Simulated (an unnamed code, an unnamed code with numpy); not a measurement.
# CaS (Oldhamite): Seebeck coefficient, 300 K against p-type doping, fitted and tested on a withheld row

The database entry behind the starting cell differs from later determinations by our own check (0.1 to 0.3 % short, probably kX units), so it need not match the best structure at ambient conditions.

System: CaS (Oldhamite), 1 Ca and 1 S in the cell, space group Fm-3m. Cell as run: a = 4.021, b = 4.021, c = 4.021 Å, angles 60.0, 60.0, 60.0°, 2 atoms. From the study “CaS (Oldhamite): band edges, effective masses and transport”.

Method: DFT PBE, scalar-relativistic, plane waves, PseudoDojo norm-conserving pseudopotentials (unnamed code). Settings shared by all rows: cutoff 925.187 eV, Gaussian occupations. Semilocal functionals usually give gaps that are too small, and light masses that are too light along with them. Without spin–orbit coupling the valence top is threefold; the coupling would split off one band and change the heavy-hole masses.

Boltzmann transport in rigid bands with a constant relaxation time, without phonon drag. Mean of the diagonal.

Computed values, one withheld:

```
p-type doping (cm⁻³)  Seebeck coefficient, 300 K (μV/K)
            1.000e17                              761.3
            1.000e18                              563.0
            3.000e18                              468.7
            1.000e19                                  ?
            3.000e19                              274.7
            1.000e20                              181.0
            3.000e20                              108.6
            1.000e21                               53.9
```

Fit the rows given and predict the Seebeck coefficient, 300 K at p-type doping = 1.000e19 cm⁻³.

**Law.** For a non-degenerate semiconductor the Seebeck coefficient moves by (k/e) ln 10 = 198 μV/K for each decade of carriers, a straight line in log10 n. Only rows with |S| over 200 μV/K (a picked bound, near the onset of degeneracy) and past any maximum of |S| are used. In symbols, S = c0 + c1 log10 n, with Seebeck coefficient, 300 K in μV/K.

**Fit.** Least squares on 4 rows: the means are 18.2385 for log10 n and 516.925 for the value; the sums about the means are Sxx = 3.18153 and Sxy = -625.145. So c1 = Sxy/Sxx = -196.492 and c0 = 516.925 − c1 × 18.2385 = 4100.64.

```
p-type doping (cm⁻³)  log10 n  computed     fit  computed − fit
            1.000e17       17     761.3  760.28            1.02
            1.000e18       18     563.0  563.78           -0.78
            3.000e18   18.477     468.7  470.06           -1.36
            3.000e19   19.477     274.7  273.57            1.13
```

The slope is -196 μV/K a decade, 99 % of the non-degenerate 198.

**Prediction.** At p-type doping = 1.000e19 cm⁻³, log10 n = 19, so the law predicts 367.29 μV/K. The computed value is 366.1 μV/K, 1.19 below the prediction (0.3 % of it). The row lies between fitted rows, so this is an interpolation. The miss is about equal to the rms residual of the fit, 1.09.

Wall times in the study that this comes from, which may hold more runs than are used here (unnamed code, PBE, CaS, 2 atoms, cutoff 925.2 eV), all on 4 threads of Arm Neoverse N1, shared host:

| run | k-mesh | dense mesh | wall time |
| --- | --- | --- | --- |
| SCF | 6×6×6 | – | 0.99 s |
| SCF | 8×8×8 | – | 1.9 s |
| SCF, dense-mesh levels and bands, from a saved state | 8×8×8 | 16×16×16 | 6.7 s |
| SCF and states at listed k-points, from a saved state | 8×8×8 | – | 5 s |

Each time is that of one step. Some steps read the files of earlier runs, which need not all be listed here.

[Launcher and loader lines and one remark on files are left out of these logs.]

[Logs are printed without paths, hosts, clocks, repeated set-up lines and the standing remarks that a program may print on its own settings, such as how far it seeks lower states.]

[Hosts, paths, dates, database ids (printed as entryN), source tags and the programs' standing remarks are cut or masked in the printed files.]
